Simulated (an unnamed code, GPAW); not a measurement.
**YF (model structure) sheet: optical absorption**

Wanted: the polarisability per area and the absorbance of a YF (model structure) sheet. The cell was made here by substitution or stacking, whether or not such a phase is known. The cell is first relaxed with the unnamed code.

Main program and level: GPAW 26.7.0; DFT, RPBE, plane-wave PAW (GPAW data sets), scalar-relativistic, RPA, optical limit.

## Step 1: Starting point

The cell holds 4 atoms: 2 Y and 2 F. Cell: a = 3.232 Å, b = 3.232 Å, c = 34.392 Å, α = 90.0°, β = 90.0°, γ = 60.0°. All Cl replaced by F in a single layer of YCl. Vacuum lies along c. The height across the vacuum is the one that the program set for its solve, not the one typed.

Coordinates:

```cif
data_structure
_symmetry_space_group_name_H-M 'P 1'
_symmetry_Int_Tables_number 1
_cell_length_a 3.2319
_cell_length_b 3.2319
_cell_length_c 34.3924
_cell_angle_alpha 90.000
_cell_angle_beta 90.000
_cell_angle_gamma 60.000
_cell_volume 311.10
loop_
_atom_site_label
_atom_site_type_symbol
_atom_site_fract_x
_atom_site_fract_y
_atom_site_fract_z
_atom_site_occupancy
Y1 Y 0.66667 0.66667 0.28743 1
Y2 Y 0.33333 0.33333 0.35658 1
F3 F 0.00000 0.00000 0.24501 1
F4 F 0.00000 0.00000 0.39900 1
```

## Step 2: Relaxation

Spectra hang on bond lengths, so the cell is first brought to its minimum.

This step: DFT, RPBE, plane-wave PAW, default files, scalar-relativistic, relaxation (unnamed code).

input.yaml reads:

```yaml
crystal:
  lattice:
    - [3.23186113, -2.9e-09, 0.0]
    - [1.6159305675, 2.7988738386, 0.0]
    - [0.0, 0.0, 22.149085]
  atoms:
    - { symbol: "Y", position: [0.6666666667, 0.6666666667, 0.44630757] }
    - { symbol: "Y", position: [0.3333333333, 0.3333333333, 0.55369243] }
    - { symbol: F, position: [0.0, 0.0, 0.38044167] }
    - { symbol: F, position: [0.0, 0.0, 0.61955833] }
  periodic: [true, true, false]
kpoints:
  mp_grid: { grid: [8, 8, 1] }
scf:
  occupations: { method: fermi_dirac, width: 0.05 }
hamiltonian:
  xc: rpbe
output:
  forces: true
  stress: true
relax:
  f_tol: 0.02
  max_steps: 50
  cell: {}
```

Launch:

```console
dft run input.yaml --threads 1 --pin off --max-ram 4096MiB --backend cpu --events-out ev --progress --plain --runs-dir out
```

Numbers of over 12 decimals in the logs are rounded to 6 here.

The program printed:

```text
Warning: crystal.periodic: the lattice vector that does not repeat stood 0.000° off the slab's normal, 22.149 Å along it as the deck builds it. The run solves the slab on a vector along the normal, 34.392 Å long, with every atom where it was (on the deck's vector they left 16.85 Å outside them, and the widest stretch free of ions among them is 2.38 Å). A fractional position that the run reports is one of the run's ce [...]
crystal.periodic: the lattice vector that does not repeat stood 0.000° off the slab's normal, 22.149 Å along it as the deck builds it. The run solves the slab on a vector along the normal, 34.392 Å long, with every atom where it was (on the deck's vector they left 16.85 Å outside them, and the widest stretch free of ions among them is 2.38 Å). A fractional position that the run reports is one of the run's cell, which [...]
Engine: dft, aarch64-unknown-linux-gnu
Pseudopotentials: kind: paw
Pseudopotential: Y, paw, valence charge 11, recommended cutoff 420 eV (normal), Y.paw
Pseudopotential: F, paw, valence charge 7, recommended cutoff 420 eV (normal), F.paw
Functional definition: RPBE
  parameter kappa = 0.804
  parameter beta = 0.066725
  exchange = rpbe_x(kappa = kappa, mu = beta*pi^2/3)
  correlation = pbe_c(beta = beta)
Crystal: 4 atoms, lattice volume = 311.099 Å³
Basis set: ecut = 420 eV, 6187 PW (Γ), exchange–correlation on 48×48×480 points (8 copies of the dense FFT grid, shifted against one another)
Bands: 22, of which v1, the nominal top of the filled ones, is band 18 counted from 1 (17 counted from 0)
Symmetry: 12 space group operations
Space group: P-3m1 (ITA 164), of the structure as read, at distance tolerance 6.8e-5 Å
k-points: 10 of 64
Non-local potential: Y, projectors of the file, l = 0: 3, l = 1: 2, l = 2: 2, l = 3: 1
Non-local potential: F, projectors of the file, l = 0: 2, l = 1: 2, l = 2: 1
PAW form: soft (Blöchl's): semilocal exchange-correlation on the pseudo side does not see the compensation charge
PAW frozen core: Y, regenerated for the run's functional, and the local potential with it (the file was generated under x = pbe(κ = 0.804, μ = 0.219515), c = pbe(β = 0.066725))
PAW frozen core: F, regenerated for the run's functional, and the local potential with it (the file was generated under x = pbe(κ = 0.804, μ = 0.219515), c = pbe(β = 0.066725))
PAW one-centre angular grid: Y, 590 points (default); XC on 64 Gauss nodes
PAW one-centre angular grid: F, 110 points (default); XC on 64 Gauss nodes
Initial density: superposition of atomic densities (neutral atoms: chi_scale 0, normalization atom), corrected by the library's trained network
Initial wavefunctions: pseudopotential atomic-orbital guess
Functional: x = rpbe, c = pbe(β = 0.066725)
SCF iter   1: F=—  HF=-9334.224104 eV  |F-HF|=—  |Δ(HF+E_count)|=         —  Δρ=3.60e-3  dr2=3.75e-2  ethr=1.77e-3  ⟨swp⟩=11.2  Hψ=1551  notcnv=0
preconditioner: auto → LDOS  [metal: Δε(μ)=0.003 eV  Ē_g=15.860 eV  σ=0.050 eV  W_gap=0.01  n_scr=20 (ndim 8)  ℏωp=11.9 eV  f_vac=0.768  D(μ)=7.02/eV (n_scr^D=22)  β→1.0]
SCF iter   2: F=—  HF=-9334.224286 eV  |F-HF|=—  |Δ(HF+E_count)|=   1.82e-4  Δρ=1.43e-3  dr2=4.00e-3  ethr=1.04e-4  ⟨swp⟩=3.8  Hψ=651  notcnv=0
SCF iter   3: F=—  HF=-9334.226804 eV  |F-HF|=—  |Δ(HF+E_count)|=   2.52e-3  Δρ=8.56e-4  dr2=2.37e-3  ethr=1.11e-5  ⟨swp⟩=3.9  Hψ=658  notcnv=0
SCF iter   4: F=—  HF=-9334.226667 eV  |F-HF|=—  |Δ(HF+E_count)|=   1.38e-4  Δρ=3.74e-4  dr2=3.41e-4  ethr=6.57e-6  ⟨swp⟩=2.4  Hψ=404  notcnv=0
SCF iter   5: F=—  HF=-9334.227199 eV  |F-HF|=—  |Δ(HF+E_count)|=   5.32e-4  Δρ=1.42e-4  dr2=5.58e-5  ethr=9.46e-7  ⟨swp⟩=3.1  Hψ=419  notcnv=0
SCF iter   6: F=—  HF=-9334.227230 eV  |F-HF|=—  |Δ(HF+E_count)|=   3.12e-5  Δρ=4.68e-5  dr2=8.85e-6  ethr=1.55e-7  ⟨swp⟩=3.8  Hψ=556  notcnv=0
SCF iter   7: F=—  HF=-9334.227242 eV  |F-HF|=—  |Δ(HF+E_count)|=   1.21e-5  Δρ=1.56e-5  dr2=4.32e-7  ethr=2.46e-8  ⟨swp⟩=3.4  Hψ=443  notcnv=0
SCF iter   8: F=-9334.227246 eV  HF=-9334.227245 eV  |F-HF|=9.14e-7  |Δ(HF+E_count)|=   2.57e-6  Δρ=5.05e-6  dr2=4.85e-8  ethr=2.78e-10  ⟨swp⟩=7.8  Hψ=1226  notcnv=0
SCF 1 converged in 8 iterations: F = -9334.227246 eV  dr2 = 4.85e-8
  greatest PAW one-centre occupation: 0.993 electrons in one spin orbital (limit 2), on the Y atom at site 1 (counted from 0), in its partial waves of l = 0
relax step   1: F+E_penalty+E_count = -9334.22724568 eV  Δ(F+E_penalty+E_count) = +0.000e0 eV  max|allowed force component| = 3.588e0 eV/Å  Δτ_max = 0.0000 Å  P = +15.764 N/m  Ω = 311.099 Å³  fix = [c, alpha, beta]  reactions: c +0.000 N/m  (8 SCF iters, dr2 threshold 1.00e-7 eV, accepted)
Crystal: 4 atoms, lattice volume = 320.946 Å³
Basis set: ecut = 420 eV, 6403 PW (Γ), exchange–correlation on 48×48×480 points (8 copies of the dense FFT grid, shifted against one another)
Initial density: handed on by an earlier stage of this run
Initial wavefunctions: those handed on with the density
iter 1 solved again at ethr=3.47e-4 eV; its pass at ethr=3.10e-3 eV (dr2=1.25e-1 eV) is discarded
SCF iter   1: F=—  HF=-9335.162957 eV  |F-HF|=—  |Δ(HF+E_count)|=         —  Δρ=5.85e-3  dr2=1.26e-1  ethr=3.47e-4  ⟨swp⟩=2.5  Hψ=1971  notcnv=0
preconditioner: auto → LDOS  [metal: Δε(μ)=0.057 eV  Ē_g=7.451 eV  σ=0.050 eV  W_gap=0.27  n_scr=20 (ndim 8)  ℏωp=8.3 eV  f_vac=0.760  D(μ)=8.16/eV (n_scr^D=22)  β→1.0]
SCF iter   2: F=—  HF=-9335.128100 eV  |F-HF|=—  |Δ(HF+E_count)|=   3.49e-2  Δρ=3.17e-3  dr2=2.57e-2  ethr=3.47e-4  ⟨swp⟩=4.0  Hψ=547  notcnv=0
SCF iter   3: F=—  HF=-9335.133702 eV  |F-HF|=—  |Δ(HF+E_count)|=   5.60e-3  Δρ=1.29e-3  dr2=5.61e-3  ethr=7.14e-5  ⟨swp⟩=3.1  Hψ=456  notcnv=0
SCF iter   4: F=—  HF=-9335.137037 eV  |F-HF|=—  |Δ(HF+E_count)|=   3.33e-3  Δρ=9.21e-4  dr2=2.13e-3  ethr=1.56e-5  ⟨swp⟩=3.2  Hψ=468  notcnv=0
SCF iter   5: F=—  HF=-9335.137444 eV  |F-HF|=—  |Δ(HF+E_count)|=   4.07e-4  Δρ=3.57e-4  dr2=2.39e-4  ethr=5.91e-6  ⟨swp⟩=3.1  Hψ=429  notcnv=0
SCF iter   6: F=—  HF=-9335.137685 eV  |F-HF|=—  |Δ(HF+E_count)|=   2.41e-4  Δρ=1.72e-4  dr2=4.64e-5  ethr=6.65e-7  ⟨swp⟩=3.3  Hψ=461  notcnv=0
SCF iter   7: F=—  HF=-9335.137787 eV  |F-HF|=—  |Δ(HF+E_count)|=   1.02e-4  Δρ=6.85e-5  dr2=7.74e-6  ethr=1.29e-7  ⟨swp⟩=3.2  Hψ=490  notcnv=0
SCF iter   8: F=—  HF=-9335.137810 eV  |F-HF|=—  |Δ(HF+E_count)|=   2.24e-5  Δρ=2.56e-5  dr2=6.87e-7  ethr=2.15e-8  ⟨swp⟩=2.9  Hψ=403  notcnv=0
SCF iter   9: F=-9335.137824 eV  HF=-9335.137821 eV  |F-HF|=3.18e-6  |Δ(HF+E_count)|=   1.11e-5  Δρ=9.12e-6  dr2=1.37e-7  ethr=1.11e-9  ⟨swp⟩=6.8  Hψ=1048  notcnv=0
SCF 2 converged in 9 iterations: F = -9335.137824 eV  dr2 = 1.37e-7
[...]
relax step   3: F+E_penalty+E_count = -9335.34948293 eV  Δ(F+E_penalty+E_count) = -2.117e-1 eV  max|allowed force component| = 8.587e-1 eV/Å  Δτ_max = 0.0305 Å  P = +13.450 N/m  Ω = 328.800 Å³  energy of the carried Pulay correction = -7.162e-3 eV  fix = [c, alpha, beta]  reactions: c +0.000 N/m  (7 SCF iters, dr2 threshold 4.00e-7 eV, accepted)
[... from here on, the SCF cycles and remarks between the steps are left out ...]
relax step   4: F+E_penalty+E_count = -9335.81753080 eV  Δ(F+E_penalty+E_count) = -4.680e-1 eV  max|allowed force component| = 5.122e-1 eV/Å  Δτ_max = 0.0704 Å  P = +4.382 N/m  Ω = 360.160 Å³  energy of the carried Pulay correction = -1.893e-2 eV  fix = [c, alpha, beta]  reactions: c +0.000 N/m  (8 SCF iters, dr2 threshold 4.00e-7 eV, accepted)
relax step   5: F+E_penalty+E_count = -9335.82848138 eV  Δ(F+E_penalty+E_count) = -1.095e-2 eV  max|allowed force component| = 5.753e-1 eV/Å  Δτ_max = 0.1608 Å  P = -2.461 N/m  Ω = 394.411 Å³  energy of the carried Pulay correction = -3.060e-2 eV  fix = [c, alpha, beta]  reactions: c -0.000 N/m  (8 SCF iters, dr2 threshold 4.00e-7 eV, accepted)
relax step   6: F+E_penalty+E_count = -9335.89335878 eV  Δ(F+E_penalty+E_count) = -6.488e-2 eV  max|allowed force component| = 5.320e-2 eV/Å  Δτ_max = 0.1021 Å  P = +0.170 N/m  Ω = 379.308 Å³  energy of the carried Pulay correction = -2.559e-2 eV  fix = [c, alpha, beta]  reactions: c +0.000 N/m  (8 SCF iters, dr2 threshold 4.00e-7 eV, accepted)
relax step   7: F+E_penalty+E_count = -9335.89339606 eV  Δ(F+E_penalty+E_count) = -3.728e-5 eV  max|allowed force component| = 1.195e-2 eV/Å  Δτ_max = 0.0043 Å  P = +0.014 N/m  Ω = 380.055 Å³  energy of the carried Pulay correction = -2.584e-2 eV  fix = [c, alpha, beta]  reactions: c +0.000 N/m  (5 SCF iters, dr2 threshold 1.77e-7 eV, accepted)
relax step   8: F+E_penalty+E_count = -9336.02338409 eV  Δ(F+E_penalty+E_count) = -1.300e-1 eV  max|allowed force component| = 1.739e-2 eV/Å  Δτ_max = 0.0000 Å  P = +2.189 N/m  Ω = 380.055 Å³  fix = [c, alpha, beta]  reactions: c +0.000 N/m  stress off target by 2.19e0 N/m on what of the cell is left free  SCF on the basis re-selected at this cell (its energy is not comparable with the rows above)  (10 SCF iters)
relax step   9: F+E_penalty+E_count = -9336.04851170 eV  Δ(F+E_penalty+E_count) = -2.513e-2 eV  max|allowed force component| = 3.976e-2 eV/Å  Δτ_max = 0.0386 Å  P = +0.885 N/m  Ω = 390.515 Å³  energy of the carried Pulay correction = -3.929e-3 eV  fix = [c, alpha, beta]  reactions: c +0.000 N/m  (7 SCF iters, dr2 threshold 4.00e-7 eV, accepted)
relax step  10: F+E_penalty+E_count = -9336.04936551 eV  Δ(F+E_penalty+E_count) = -8.538e-4 eV  max|allowed force component| = 4.609e-2 eV/Å  Δτ_max = 0.0470 Å  P = -0.168 N/m  Ω = 401.278 Å³  energy of the carried Pulay correction = -9.134e-3 eV  fix = [c, alpha, beta]  reactions: c -0.000 N/m  (7 SCF iters, dr2 threshold 4.00e-7 eV, accepted)
relax step  11: F+E_penalty+E_count = -9336.05155470 eV  Δ(F+E_penalty+E_count) = -2.189e-3 eV  max|allowed force component| = 2.337e-3 eV/Å  Δτ_max = 0.0148 Å  P = -0.019 N/m  Ω = 398.956 Å³  energy of the carried Pulay correction = -7.899e-3 eV  fix = [c, alpha, beta]  reactions: c -0.000 N/m  (7 SCF iters, dr2 threshold 1.33e-7 eV, accepted)
relax step  12: F+E_penalty+E_count = -9336.06079696 eV  Δ(F+E_penalty+E_count) = -9.242e-3 eV  max|allowed force component| = 2.726e-3 eV/Å  Δτ_max = 0.0000 Å  P = +0.069 N/m  Ω = 398.956 Å³  fix = [c, alpha, beta]  reactions: c +0.000 N/m  stress off target by 6.88e-2 N/m on what of the cell is left free  SCF on the basis re-selected at this cell (its energy is not comparable with the rows above)  (8 SCF iters)
relax step  13: F+E_penalty+E_count = -9336.06066459 eV  Δ(F+E_penalty+E_count) = +1.324e-4 eV  max|allowed force component| = 6.151e-4 eV/Å  Δτ_max = 0.0014 Å  P = +0.004 N/m  Ω = 399.473 Å³  energy of the carried Pulay correction = -1.640e-4 eV  fix = [c, alpha, beta]  reactions: c +0.000 N/m  (5 SCF iters, dr2 threshold 5.06e-9 eV, accepted)
iter 1 solved again at ethr=7.72e-8 eV; its pass at ethr=3.10e-3 eV (dr2=2.78e-5 eV) is discarded
SCF iter   1: F=—  HF=-9336.060686 eV  |F-HF|=—  |Δ(HF+E_count)|=         —  Δρ=7.61e-6  dr2=1.72e-8  ethr=7.72e-8  ⟨swp⟩=6.3  Hψ=2337  notcnv=0
preconditioner: auto → LDOS  [metal: Δε(μ)=0.005 eV  Ē_g=7.105 eV  σ=0.050 eV  W_gap=0.03  n_scr=18 (ndim 8)  ℏωp=7.4 eV  f_vac=0.770  D(μ)=9.20/eV (n_scr^D=52)  β→1.0]
SCF iter   2: F=—  HF=-9336.060852 eV  |F-HF|=—  |Δ(HF+E_count)|=   1.65e-4  Δρ=2.05e-6  dr2=8.75e-9  ethr=4.77e-11  ⟨swp⟩=5.3  Hψ=697  notcnv=0
SCF iter   3: F=—  HF=-9336.060851 eV  |F-HF|=—  |Δ(HF+E_count)|=   5.89e-7  Δρ=3.58e-7  dr2=3.68e-10  ethr=2.43e-11  ⟨swp⟩=2.3  Hψ=379  notcnv=0
SCF iter   4: F=—  HF=-9336.060852 eV  |F-HF|=—  |Δ(HF+E_count)|=   5.95e-7  Δρ=1.88e-7  dr2=1.31e-10  ethr=1.02e-12  ⟨swp⟩=3.7  Hψ=471  notcnv=0
SCF iter   5: F=-9336.060852 eV  HF=-9336.060852 eV  |F-HF|=2.14e-9  |Δ(HF+E_count)|=   4.31e-9  Δρ=5.30e-8  dr2=1.70e-11  ethr=1.00e-12  ⟨swp⟩=8.2  Hψ=1524  notcnv=0
SCF 14 converged in 5 iterations: F = -9336.060852 eV  dr2 = 1.70e-11
relax step  14: F+E_penalty+E_count = -9336.06085179 eV  Δ(F+E_penalty+E_count) = -1.872e-4 eV  max|allowed force component| = 6.092e-4 eV/Å  Δτ_max = 0.0000 Å  P = +0.006 N/m  Ω = 399.473 Å³  fix = [c, alpha, beta]  reactions: c +0.000 N/m  stress off target by 5.75e-3 N/m on what of the cell is left free  SCF on the basis re-selected at this cell (its energy is not comparable with the rows above)  (5 SCF iters)
basis re-selected at this cell: Δ(F+E_penalty+E_count) = -1.872e-4 eV, ΔP = +0.002 N/m vs the last step (what re-selecting the basis moved, of the pressure what is left beyond the Pulay correction that the steps carried, after the strain that the cell walked since its last selection, with what the two solves' SCF thresholds leave and, on support functions, any second-order correction that the steps lacked; it is no m [...]
SCF converged after 5 iterations
Free energy (F): -9336.060852 eV
Harris-Foulkes:  -9336.060852 eV  (|F-HF|=2.14e-9)
Internal energy: -9335.993197 eV  (E = F + TS)
E sigma→0 (E₀):  -9336.027025 eV
Entropy (-TS):   -0.067654 eV (-16.914 meV/atom)
Fermi energy:    -3.006790 eV
--- Per-component energies (eV) ---
  E_band       = -746.850877
  E_kinetic    = 1022.145514
  E_local      = -65946.194182  (includes V_loc(G=0)·N_el)
  E_nonlocal   = 241.983005
  E_hartree    = 32386.715273
  E_xc         = -508.457709
  E_vxc        = -603.248480  (∫ρ·V_xc dr)
  E_paw        = -6066.690884  (= ΣΔE_a)
  E_vpaw       = -234.970936  (= ΣTr[D̂ρ^β])
  E_aug_tail   = 0.004140  (compensation charges beyond the density's cutoff)
  E_ewald      = 29534.691089
  E_core_change = -0.189443  (= ΣΔE_core)
  E_smearing   = -0.067654  (= −TS)
  E_closure    = -0.000000  (closes the sum)
  Σ components = -9336.060852   (vs F -9336.060852, Δ=0.00e0)
--- Forces (eV/Å), atoms counted from 1 ---
  atom   1  Y      0.00000000     0.00000000    -0.00060921
  atom   2  Y     -0.00000000    -0.00000000     0.00060921
  atom   3  F      0.00000000     0.00000000     0.00006118
  atom   4  F      0.00000000    -0.00000000    -0.00006118
  max |Σ_I F_I| component: 9.54e-18 eV/Å
--- 2D stress c σ (N/m, compression-positive) ---
        0.005752      -0.000000      -0.000000
       -0.000000       0.005752      -0.000000
       -0.000000      -0.000000       0.000000
  P = ½ c Tr σ = 0.0058 N/m
--- Relaxed structure (11 steps of the walk, 11 accepted, 3 SCFs on fresh bases) ---
  F+E_penalty+E_count = -9336.06085179 eV   max|allowed force component| = 6.092e-4 eV/Å   (the final SCF, on the basis selected at the relaxed cell)
  cell:  # Å, volume = 399.4734 Å³
    - [3.662243, -3.278681990653203e-9, 0]
    - [1.831122, 3.171596, 0]
    - [0, 0, 34.392430]
  atoms:
    - { symbol: Y, position: [0.666667, 0.666667, 0.280353] }
    - { symbol: Y, position: [0.333333, 0.333333, 0.363658] }
    - { symbol: F, position: [0, 0, 0.246731] }
    - { symbol: F, position: [0, 0, 0.397280] }
```

Run time: 58 s. Hardware: 1 thread of Arm Neoverse V2, shared host; peak memory 0.51 GiB.

With the open boundary the program solves in a cell lengthened to 34.4 Å along the normal; volumes below are of that cell.

Step by step:

| step | energy less that of the first step (eV) | largest force component (eV/Å) | volume (Å³) |
| --- | --- | --- | --- |
| 1 | 0.0000 | 3.5881 | 311.10 |
| 2 | -0.9106 | 0.9443 | 320.95 |
| 3 | -1.1222 | 0.8587 | 328.80 |
| 4 | -1.5903 | 0.5122 | 360.16 |
| 5 | -1.6012 | 0.5753 | 394.41 |
| 6 | -1.6661 | 0.0532 | 379.31 |
| 7 | -1.6661 | 0.0120 | 380.05 |
| 8* | -1.7961 | 0.0174 | 380.05 |
| 9 | -1.8213 | 0.0398 | 390.52 |
| 10 | -1.8221 | 0.0461 | 401.28 |
| 11 | -1.8243 | 0.0023 | 398.96 |
| 12* | -1.8336 | 0.0027 | 398.96 |
| 13 | -1.8334 | 0.0006 | 399.47 |
| 14* | -1.8336 | 0.0006 | 399.47 |

Relaxation steps marked * repeat the geometry before them on a plane-wave basis chosen anew for their cell, so energy and pressure can jump there.

Forces are held to the 12 operations that the run works with; a distortion that breaks them can't arise in this run.

| cell as run | before | after | change |
| --- | --- | --- | --- |
| a (Å) | 3.232 | 3.662 | +13.3 % |
| b (Å) | 3.232 | 3.662 | +13.3 % |

The atoms that moved most (Å, along periodic axes as changes of fractional coordinates times the final cell, across vacuum about the mean position):

```
atom     dx     dy      dz  length
  Y2  0.000  0.000   0.243   0.243
  Y1  0.000  0.000  -0.243   0.243
  F4  0.000  0.000  -0.059   0.059
  F3  0.000  0.000   0.059   0.059
```

Final coordinates:

```
Y F
1.0
     3.66224    0.00000    0.00000
     1.83112    3.17160    0.00000
     0.00000    0.00000   34.39243
Y F
2 2
Direct
  0.66667 0.66667 0.28035
  0.33333 0.33333 0.36366
  0.00000 0.00000 0.24673
  0.00000 0.00000 0.39728
```

The relaxation ends with a largest force component of 6.1e-4 eV/Å.

[end of part 1 of 2]

[Machine, clock and banner lines and Python warnings are left out of the logs.]

[Logs are printed without paths, hosts, clocks, repeated set-up lines and the standing remarks that a program may print on its own settings, such as how far it seeks lower states.]

[Hosts, paths, dates, database ids (printed as entryN), source tags and the programs' standing remarks are cut or masked in the printed files.]
